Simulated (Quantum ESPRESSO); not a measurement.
# ZrO2 (Cubic zirconia): modes at Γ and the response to a field, part 2 of 4

Which modes does ZrO2 (Cubic zirconia) have at the zone centre?

Quantum ESPRESSO 7.5; DFT LDA, scalar-relativistic, plane waves, JTH PAW pseudopotentials.

So far. Step 2 (A probe with smearing): A gap of 3.3 eV opens on this mesh, so the crystal is taken as an insulator; the start stands at -7.5 GPa.

The database entry behind the starting cell differs from later determinations by our own check (about 0.5 % short), so it need not match the best structure at ambient conditions.

## (5) Linear response at Γ

At q = 0 one unit cell holds all displacements; symmetry groups them into irreducible representations that are solved one by one. The response to a field gives ε∞ and the Born charges, which polar modes need.

File ph.in:

```
phonons
 &inputph
    prefix='x',
    outdir='./tmp',
    fildyn='g.dyn',
    tr2_ph=1.0d-18,
    epsil=.true.,
 /
0.000000000000 0.000000000000 0.000000000000
```

Command:

```bash
$ OMP_NUM_THREADS=1 mpirun -n 4 ph.x -nk 4 -in ph.in > ph.out
```

Output:

```text
[banners, grids, parts of the stress and lines that vanish by symmetry left out]
[banner, memory and clock lines left out]
Program PHONON v.7.5

     ./tmp/x.save/

     file Zr.upf: wavefunction(s)  5S 5P 4D 0D renormalized
     file O.upf: wavefunction(s)  0S 2P 0P renormalized

     IMPORTANT: XC functional enforced from input :
     Exchange-correlation= PW
                           (   1   4   0   0   0   0   0)
     Any further DFT definition will be discarded
     Please, verify this is what you really want

     G-vector sticks info

     Check: negative core charge=   -0.000002
     Reading collected, re-writing distributed wavefunctions in ./tmp/

     Number and degeneracy of irreps per q-point
       N         xq(1)         xq(2)         xq(3)   N irreps
       1   0.000000000   0.000000000   0.000000000       3
        3   3   3

     Calculation of q =    0.0000000   0.0000000   0.0000000

     phonons

     bravais-lattice index     =            0
     lattice parameter (alat)  =       6.7125  a.u.
     unit-cell volume          =     213.8637 (a.u.)^3
     number of atoms/cell      =            3
     number of atomic types    =            2
     kinetic-energy cut-off    =      60.0000  Ry
     charge density cut-off    =     480.0000  Ry
     convergence threshold     =      1.0E-18
     beta                      =       0.7000
     number of iterations used =            4
     Exchange-correlation= PW
                           (   1   4   0   0   0   0   0)

     celldm(1)=    6.71250  celldm(2)=    0.00000  celldm(3)=    0.00000
     celldm(4)=    0.00000  celldm(5)=    0.00000  celldm(6)=    0.00000

     crystal axes: (cart. coord. in units of alat)
               a(1) = ( -0.7071  0.0000  0.7071 )
               a(2) = (  0.0000  0.7071  0.7071 )
               a(3) = ( -0.7071  0.7071  0.0000 )

     reciprocal axes: (cart. coord. in units 2 pi/alat)
               b(1) = ( -0.7071 -0.7071  0.7071 )
               b(2) = (  0.7071  0.7071  0.7071 )
               b(3) = ( -0.7071  0.7071 -0.7071 )

     Atoms inside the unit cell:

     Cartesian axes

     site n.  atom      mass           positions (alat units)
        1  Zr     91.2240   tau(    1) = (    0.00000    0.00000    0.00000  )
        2  O      15.9990   tau(    2) = (   -1.06066    1.06066    1.06066  )
        3  O      15.9990   tau(    3) = (   -0.35355    0.35355    0.35355  )

     Computing dynamical matrix for
                    q = (   0.0000000   0.0000000   0.0000000 )

     49 Sym.Ops. (with q -> -q+G )

     G cutoff =  547.8347  (  38013 G-vectors)     FFT grid: ( 48, 48, 48)
     G cutoff =  273.9173  (  13443 G-vectors)  smooth grid: ( 36, 36, 36)
     number of k points=    29
                       cart. coord. in units 2pi/alat
        k(    1) = (   0.0000000   0.0000000   0.0000000), wk =   0.0039062
        k(    2) = (  -0.0883883   0.0883883  -0.0883883), wk =   0.0312500
        k(    3) = (  -0.1767767   0.1767767  -0.1767767), wk =   0.0312500
        [... further k-points left out ...]

     PseudoPot. # 1 for Zr read from file:
     ./pseudo/Zr.upf
     Pseudo is Projector augmented-wave + core cor, Zval = 12.0
     Shape of augmentation charge: BESSEL
     Using radial grid of 1072 points,  6 beta functions with:
                l(1) =   0
                l(2) =   0
                l(3) =   1
                l(4) =   1
                l(5) =   2
                l(6) =   2
     Q(r) pseudized with 0 coefficients

     PseudoPot. # 2 for O  read from file:
     ./pseudo/O.upf
     Pseudo is Projector augmented-wave + core cor, Zval =  6.0
     Shape of augmentation charge: SINC**2
     Using radial grid of  943 points,  4 beta functions with:
                l(1) =   0
                l(2) =   0
                l(3) =   1
                l(4) =   1
     Q(r) pseudized with 0 coefficients

     Mode symmetry, O_h (m-3m)  point group:

     Electric field:
     Dielectric constant
     Born effective charges as d Force / d E

     Atomic displacements:
     There are    3 irreducible representations

     Representation     1      3 modes -  To be done

     Representation     2      3 modes -  To be done

     Representation     3      3 modes -  To be done

     Alpha used in Ewald sum =   2.8000

     Electric Fields Calculation

      iter #   1   av.it.:   7.3
      thresh= 1.000E-02 alpha_mix =  0.700 |ddv_scf|^2 =  1.797E-08

      iter #   2   av.it.:  13.3
      thresh= 1.340E-05 alpha_mix =  0.700 |ddv_scf|^2 =  7.006E-10

      iter #   3   av.it.:  13.2
      thresh= 2.647E-06 alpha_mix =  0.700 |ddv_scf|^2 =  2.766E-11

      iter #   4   av.it.:  13.2
      thresh= 5.260E-07 alpha_mix =  0.700 |ddv_scf|^2 =  7.537E-13

      iter #   5   av.it.:  13.0
      thresh= 8.681E-08 alpha_mix =  0.700 |ddv_scf|^2 =  1.434E-14

      iter #   6   av.it.:  12.9
      thresh= 1.197E-08 alpha_mix =  0.700 |ddv_scf|^2 =  2.507E-17

      iter #   7   av.it.:  13.2
      thresh= 5.007E-10 alpha_mix =  0.700 |ddv_scf|^2 =  1.458E-18

      iter #   8   av.it.:  13.5
      thresh= 1.208E-10 alpha_mix =  0.700 |ddv_scf|^2 =  4.925E-21

     End of electric fields calculation

          Dielectric constant in cartesian axis

          (       5.803861555      -0.000000000      -0.000000000 )
          (      -0.000000000       5.803861555       0.000000000 )
          (      -0.000000000       0.000000000       5.803861555 )

          Effective charges (d Force / dE) in cartesian axis without acoustic sum rule applied (asr)

           atom    1  Zr    Mean Z*:        5.73631
      Ex  (        5.73631        0.00000       -0.00000 )
      Ey  (        0.00000        5.73631        0.00000 )
      Ez  (       -0.00000        0.00000        5.73631 )
           atom    2  O     Mean Z*:       -2.86368
      Ex  (       -2.86368       -0.00000       -0.00000 )
      Ey  (       -0.00000       -2.86368        0.00000 )
      Ez  (       -0.00000        0.00000       -2.86368 )
           atom    3  O     Mean Z*:       -2.86368
      Ex  (       -2.86368       -0.00000       -0.00000 )
      Ey  (       -0.00000       -2.86368       -0.00000 )
      Ez  (       -0.00000        0.00000       -2.86368 )

          Effective charges Sum: Mean:        0.00896
              0.00896       -0.00000       -0.00000
             -0.00000        0.00896        0.00000
             -0.00000        0.00000        0.00896

          Effective charges (d Force / dE) in cartesian axis with asr applied:
           atom    1  Zr    Mean Z*:        5.73333
      E*x (        5.73333        0.00000       -0.00000 )
      E*y (        0.00000        5.73333        0.00000 )
      E*z (       -0.00000       -0.00000        5.73333 )
           atom    2  O     Mean Z*:       -2.86666
      E*x (       -2.86666       -0.00000        0.00000 )
      E*y (       -0.00000       -2.86666        0.00000 )
      E*z (        0.00000        0.00000       -2.86666 )
           atom    3  O     Mean Z*:       -2.86666
      E*x (       -2.86666       -0.00000       -0.00000 )
      E*y (       -0.00000       -2.86666       -0.00000 )
      E*z (       -0.00000       -0.00000       -2.86666 )

     Representation #   1 modes #   1   2   3

     Self-consistent Calculation

      iter #   1   av.it.:   7.2
      thresh= 1.000E-02 alpha_mix =  0.700 |ddv_scf|^2 =  6.156E-07

      iter #   2   av.it.:  13.0
      thresh= 7.846E-05 alpha_mix =  0.700 |ddv_scf|^2 =  1.457E-08

      iter #   3   av.it.:  13.0
      thresh= 1.207E-05 alpha_mix =  0.700 |ddv_scf|^2 =  7.014E-12

      iter #   4   av.it.:  13.6
      thresh= 2.648E-07 alpha_mix =  0.700 |ddv_scf|^2 =  6.282E-14

      iter #   5   av.it.:  12.5
      thresh= 2.506E-08 alpha_mix =  0.700 |ddv_scf|^2 =  1.987E-16

      iter #   6   av.it.:  12.5
      thresh= 1.410E-09 alpha_mix =  0.700 |ddv_scf|^2 =  3.932E-18

[...]
End of self-consistent calculation

     Convergence has been achieved

     Representation #   2 modes #   4   5   6

     Self-consistent Calculation

[...]
End of self-consistent calculation

     Convergence has been achieved

     Representation #   3 modes #   7   8   9

     Self-consistent Calculation

[...]
iter #   2   av.it.:  13.5
      thresh= 8.862E-05 alpha_mix =  0.700 |ddv_scf|^2 =  5.585E-08

      iter #   3   av.it.:  13.3
      thresh= 2.363E-05 alpha_mix =  0.700 |ddv_scf|^2 =  7.360E-11

      iter #   4   av.it.:  13.0
      thresh= 8.579E-07 alpha_mix =  0.700 |ddv_scf|^2 =  1.083E-12

      iter #   5   av.it.:  13.1
      thresh= 1.041E-07 alpha_mix =  0.700 |ddv_scf|^2 =  1.362E-14

      iter #   6   av.it.:  13.2
      thresh= 1.167E-08 alpha_mix =  0.700 |ddv_scf|^2 =  1.214E-16

      iter #   7   av.it.:  12.7
      thresh= 1.102E-09 alpha_mix =  0.700 |ddv_scf|^2 =  2.389E-18

      iter #   8   av.it.:  12.8
      thresh= 1.546E-10 alpha_mix =  0.700 |ddv_scf|^2 =  1.714E-20

     End of self-consistent calculation

     Convergence has been achieved

     Number of q in the star =    1
     List of q in the star:
          1   0.000000000   0.000000000   0.000000000

          Dielectric constant in cartesian axis

          (       5.803861555      -0.000000000      -0.000000000 )
          (      -0.000000000       5.803861555       0.000000000 )
          (      -0.000000000       0.000000000       5.803861555 )

          Effective charges (d Force / dE) in cartesian axis without acoustic sum rule applied (asr)

           atom    1  Zr    Mean Z*:        5.73631
      Ex  (        5.73631        0.00000       -0.00000 )
      Ey  (        0.00000        5.73631        0.00000 )
      Ez  (       -0.00000        0.00000        5.73631 )
           atom    2  O     Mean Z*:       -2.86368
      Ex  (       -2.86368       -0.00000       -0.00000 )
      Ey  (       -0.00000       -2.86368        0.00000 )
      Ez  (       -0.00000        0.00000       -2.86368 )
           atom    3  O     Mean Z*:       -2.86368
      Ex  (       -2.86368       -0.00000       -0.00000 )
      Ey  (       -0.00000       -2.86368       -0.00000 )
      Ez  (       -0.00000        0.00000       -2.86368 )

          Effective charges Sum: Mean:        0.00896
              0.00896       -0.00000       -0.00000
             -0.00000        0.00896        0.00000
             -0.00000        0.00000        0.00896

          Effective charges (d Force / dE) in cartesian axis with asr applied:
           atom    1  Zr    Mean Z*:        5.73333
      E*x (        5.73333        0.00000       -0.00000 )
      E*y (        0.00000        5.73333        0.00000 )
      E*z (       -0.00000       -0.00000        5.73333 )
           atom    2  O     Mean Z*:       -2.86666
      E*x (       -2.86666       -0.00000        0.00000 )
      E*y (       -0.00000       -2.86666        0.00000 )
      E*z (        0.00000        0.00000       -2.86666 )
           atom    3  O     Mean Z*:       -2.86666
      E*x (       -2.86666       -0.00000       -0.00000 )
      E*y (       -0.00000       -2.86666       -0.00000 )
      E*z (       -0.00000       -0.00000       -2.86666 )

     Diagonalizing the dynamical matrix

     q = (    0.000000000   0.000000000   0.000000000 )

 **************************************************************************
     freq (    1) =      -0.032774 [THz] =      -1.093226 [cm-1]
     freq (    2) =      -0.032774 [THz] =      -1.093226 [cm-1]
     freq (    3) =      -0.032774 [THz] =      -1.093226 [cm-1]
     freq (    4) =       7.958326 [THz] =     265.461196 [cm-1]
     freq (    5) =       7.958326 [THz] =     265.461196 [cm-1]
     freq (    6) =       7.958326 [THz] =     265.461196 [cm-1]
     freq (    7) =      17.427773 [THz] =     581.327918 [cm-1]
     freq (    8) =      17.427773 [THz] =     581.327918 [cm-1]
     freq (    9) =      17.427773 [THz] =     581.327918 [cm-1]
 **************************************************************************

     Mode symmetry, O_h (m-3m)  point group:

     freq (   1-   3) =         -1.1  [cm-1]   --> T_1u G_15  G_4- I
     freq (   4-   6) =        265.5  [cm-1]   --> T_1u G_15  G_4- I
     freq (   7-   9) =        581.3  [cm-1]   --> T_2g G_25' G_5+ R
```

Wall time 2.1 min (4 MPI ranks of Arm Neoverse V2, shared host); 8.2 min of CPU time.

Numbers from this step:

```yaml
miss_of_the_charge_sum_rule: 0.008950 e
largest_acoustic_frequency_at_the_zone_centre_before_the_sum_rule: -1.09 cm⁻¹
highest_optical_zone_centre_mode_no_lo_to_term: 581.3 cm⁻¹
lowest_optical_zone_centre_mode: 265.5 cm⁻¹
mean_high_frequency_dielectric_constant: 5.804
largest_born_charge_in_size_third_of_the_trace: 5.736 e
```

Born charge (rows field, columns displacement), before the sum rule (e), principal values of the symmetric part by kind of site:

```csv
atom,atoms with these values,low,middle,high,mean
Zr1,1,5.74,5.74,5.74,5.74
O2,2,-2.86,-2.86,-2.86,-2.86
```

In full for O2:

```
-2.86  0.00  0.00
 0.00 -2.86  0.00
 0.00  0.00 -2.86
```

High-frequency dielectric tensor:

```
5.80 0.00 0.00
0.00 5.80 0.00
0.00 0.00 5.80
```

The acoustic modes at Γ come out as far as 1.1 cm⁻¹ from zero, where they should vanish, a small numerical error; the Born charges miss their sum rule by 0.0089 e, which is good.

## (6) Modes with the sum rule

A rigid shift of the crystal must cost nothing, but grids and finite bases break this; the acoustic sum rule is imposed before the matrix is diagonalised again. With Born charges the intensities follow, and the static dielectric tensor.

File dynmat.in:

```
 &input
    fildyn='g.dyn',
    asr='simple',
    fileig='dynmat.eig',
    lperm=.true.,
 /
```

Command:

```bash
$ dynmat.x -in dynmat.in > dynmat.out
```

Output:

```text
[banner, memory and clock lines left out]
Program DYNMAT v.7.5

     Reading Dynamical Matrix from file g.dyn
     ...Force constants read
     ...epsilon and Z* read
     A direction for q was not specified:TO-LO splitting will be absent

     Polarizability (A^3 units)
     multiply by 0.384425 for Clausius-Mossotti correction
        12.114934   -0.000000   -0.000000
        -0.000000   12.114934    0.000000
        -0.000000    0.000000   12.114934

     IR activities are in (D/A)^2/amu units

# mode   [cm-1]    [THz]      IR
    1     -0.00   -0.0000    0.0000
    2      0.00    0.0000    0.0000
    3      0.00    0.0000    0.0000
    4    265.47    7.9586   32.0139
    5    265.47    7.9586   32.0139
    6    265.47    7.9586   32.0139
    7    581.33   17.4279    0.0000
    8    581.33   17.4279    0.0000
    9    581.33   17.4279    0.0000

Electronic dielectric permittivity tensor (relative, adimensional)
         5.803862   -0.000000   -0.000000
        -0.000000    5.803862    0.000000
        -0.000000    0.000000    5.803862

 ... with zone-center polar mode contributions
        36.375740    0.000000   -0.000000
         0.000000   36.375740    0.000000
        -0.000000    0.000000   36.375740

[end of the log left out, with the tail of the file of modes that dynmat.x writes under the same name]
```

The job ended after 0.45 s (1 thread).

This step gave:

- mean static dielectric constant: 36.38

Unit eigenvectors of the mass-weighted matrix after the sum rule; no LO-TO term. Modes at Γ, with each element's share of the kinetic energy:

```csv
mode,frequency (cm⁻¹),symmetry,Zr %,O %
1,0.0,acoustic,74,26
2,0.0,acoustic,74,26
3,0.0,acoustic,74,26
4,265.5,T1u,26,74
5,265.5,T1u,26,74
6,265.5,T1u,26,74
7,581.3,T2g,0,100
8,581.3,T2g,0,100
9,581.3,T2g,0,100
```

Displacements in mode 5 (265.5 cm⁻¹), the largest set to 1:
```
Zr1  0.06 -0.07 -0.35
O2  -0.17  0.21  1.00
O3  -0.17  0.21  1.00
```

Displacements in mode 8 (581.3 cm⁻¹), the largest set to 1:
```
Zr1  0.00  0.00  0.00
O2   0.00  0.00  1.00
O3   0.00  0.00 -1.00
```

Degenerate modes summed, no LO-TO term. Infrared lines, with heights relative to the strongest:

```csv
position (cm⁻¹),lines merged,label,"IR intensity, relative"
265,3,T1u,100
581,3,T2g,0.0
```

Static dielectric tensor (ions relaxed, fixed cell):

```
36.38  0.00  0.00
 0.00 36.38  0.00
 0.00  0.00 36.38
```

The rule moves no optical mode by more than 0.1 cm⁻¹.

## (7) Modes along a direction of q (1 0 0)

A longitudinal polar mode sets up a macroscopic field that stiffens it; the term hangs on the direction from which q goes to zero.

File dynmat.in:

```
 &input
    fildyn='g.dyn',
    asr='simple',
    fileig='dynmat.eig',
    q(1)=1.0,
    q(2)=0.0,
    q(3)=0.0,
 /
```

Command:

```bash
$ dynmat.x -in dynmat.in > dynmat.out
```

Output:

```text
[banner, memory and clock lines left out]
Program DYNMAT v.7.5

     Reading Dynamical Matrix from file g.dyn
     ...Force constants read
     ...epsilon and Z* read

     Polarizability (A^3 units)
     multiply by 0.384425 for Clausius-Mossotti correction
        12.114934   -0.000000   -0.000000
        -0.000000   12.114934    0.000000
        -0.000000    0.000000   12.114934

     IR activities are in (D/A)^2/amu units

# mode   [cm-1]    [THz]      IR
    1     -0.00   -0.0000    0.0000
    2     -0.00   -0.0000    0.0000
    3      0.00    0.0000    0.0000
    4    265.47    7.9586   32.0139
    5    265.47    7.9586   32.0139
    6    581.33   17.4279    0.0000
    7    581.33   17.4279    0.0000
    8    581.33   17.4279    0.0000
    9    664.60   19.9243   32.0139

[end of the log left out, with the tail of the file of modes that dynmat.x writes under the same name]
```

Wall time 0.45 s (1 thread).

Numbers from this step:

* highest mode moved by the LO-TO term: 664.6 cm⁻¹

Zone-centre frequencies as printed; negative means imaginary. Modes:

```csv
mode,frequency (cm⁻¹)
1,0
2,0
3,0
4,265.5
5,265.5
6,581.3
7,581.3
8,581.3
9,664.6
```

The field moves one mode, from 266 to 665 cm⁻¹; the others stay.

## (8) Self-consistent run for the response, volume × 0.94

Bonds stiffen under compression, so frequencies follow the volume; the atoms are not relaxed anew.

File scf.in:

```
 &control
    calculation='scf',
    prefix='x',
    outdir='./tmp',
    pseudo_dir='./pseudo',
    tprnfor=.true.,
    tstress=.true.,
 /
 &system
    ibrav=0,
    nat=3,
    ntyp=2,
    ecutwfc=60.0,
    ecutrho=480.0,
    occupations='fixed',
    nbnd=14,
 /
 &electrons
    conv_thr=1.0d-12,
    mixing_beta=0.7,
    electron_maxstep=100,
 /
ATOMIC_SPECIES
 Zr     91.2240  Zr.upf
 O      15.9990  O.upf
CELL_PARAMETERS angstrom
    -2.460439947    0.000000000    2.460439947
     0.000000000    2.460439947    2.460439947
    -2.460439947    2.460439947    0.000000000
ATOMIC_POSITIONS crystal
 Zr     0.000000000   0.000000000   0.000000000
 O      0.750000000   0.750000000   0.750000000
 O      0.250000000   0.250000000   0.250000000
K_POINTS automatic
 8 8 8 0 0 0
```

Command:

```bash
$ OMP_NUM_THREADS=1 mpirun -n 4 pw.x -nk 4 -in scf.in > scf.out
```

Output:

```text
[banners, grids, parts of the stress and lines that vanish by symmetry left out]
[banner, memory and clock lines left out]
Program PWSCF v.7.5

[...]
kinetic-energy cutoff     =      60.0000  Ry
     charge density cutoff     =     480.0000  Ry
     scf convergence threshold =      1.0E-12
[...]
Exchange-correlation= SLA PW NOGX NOGC
                           (   1   4   0   0   0   0   0)
[...]
48 Sym. Ops., with inversion, found
[...]
number of k points=    29
[...]
End of self-consistent calculation
[...]
highest occupied, lowest unoccupied level (ev):    13.3974   16.8973
!    total energy              =    -381.23172033 Ry
[...]
convergence has been achieved in  18 iterations
[...]
atom    1 type  1   force =    -0.00000000    0.00000000   -0.00000000
     atom    2 type  2   force =    -0.00000000   -0.00000000    0.00000000
     atom    3 type  2   force =     0.00000000    0.00000000    0.00000000
     Total force =     0.000000     Total SCF correction =     0.000000
[...]
total   stress  (Ry/bohr**3)                   (kbar)     P=      185.78
[...]
XML data file, charge density, pseudopotentials, collected wavefunctions
```

Run time: 7.7 s. Hardware: 4 MPI ranks.

Read from the output:

```yaml
volume_per_atom: 9.930 Å³
pressure: 18.58 GPa
gap_on_the_k_mesh: 3.500 eV
```

(Continued in part 3 of 4.)

[Host names and launcher messages were left out of these logs when they were recorded.]

[Logs are printed without paths, hosts, clocks, repeated set-up lines and the standing remarks that a program may print on its own settings, such as how far it seeks lower states.]

[Hosts, paths, dates, database ids (printed as entryN), source tags and the programs' standing remarks are cut or masked in the printed files.]
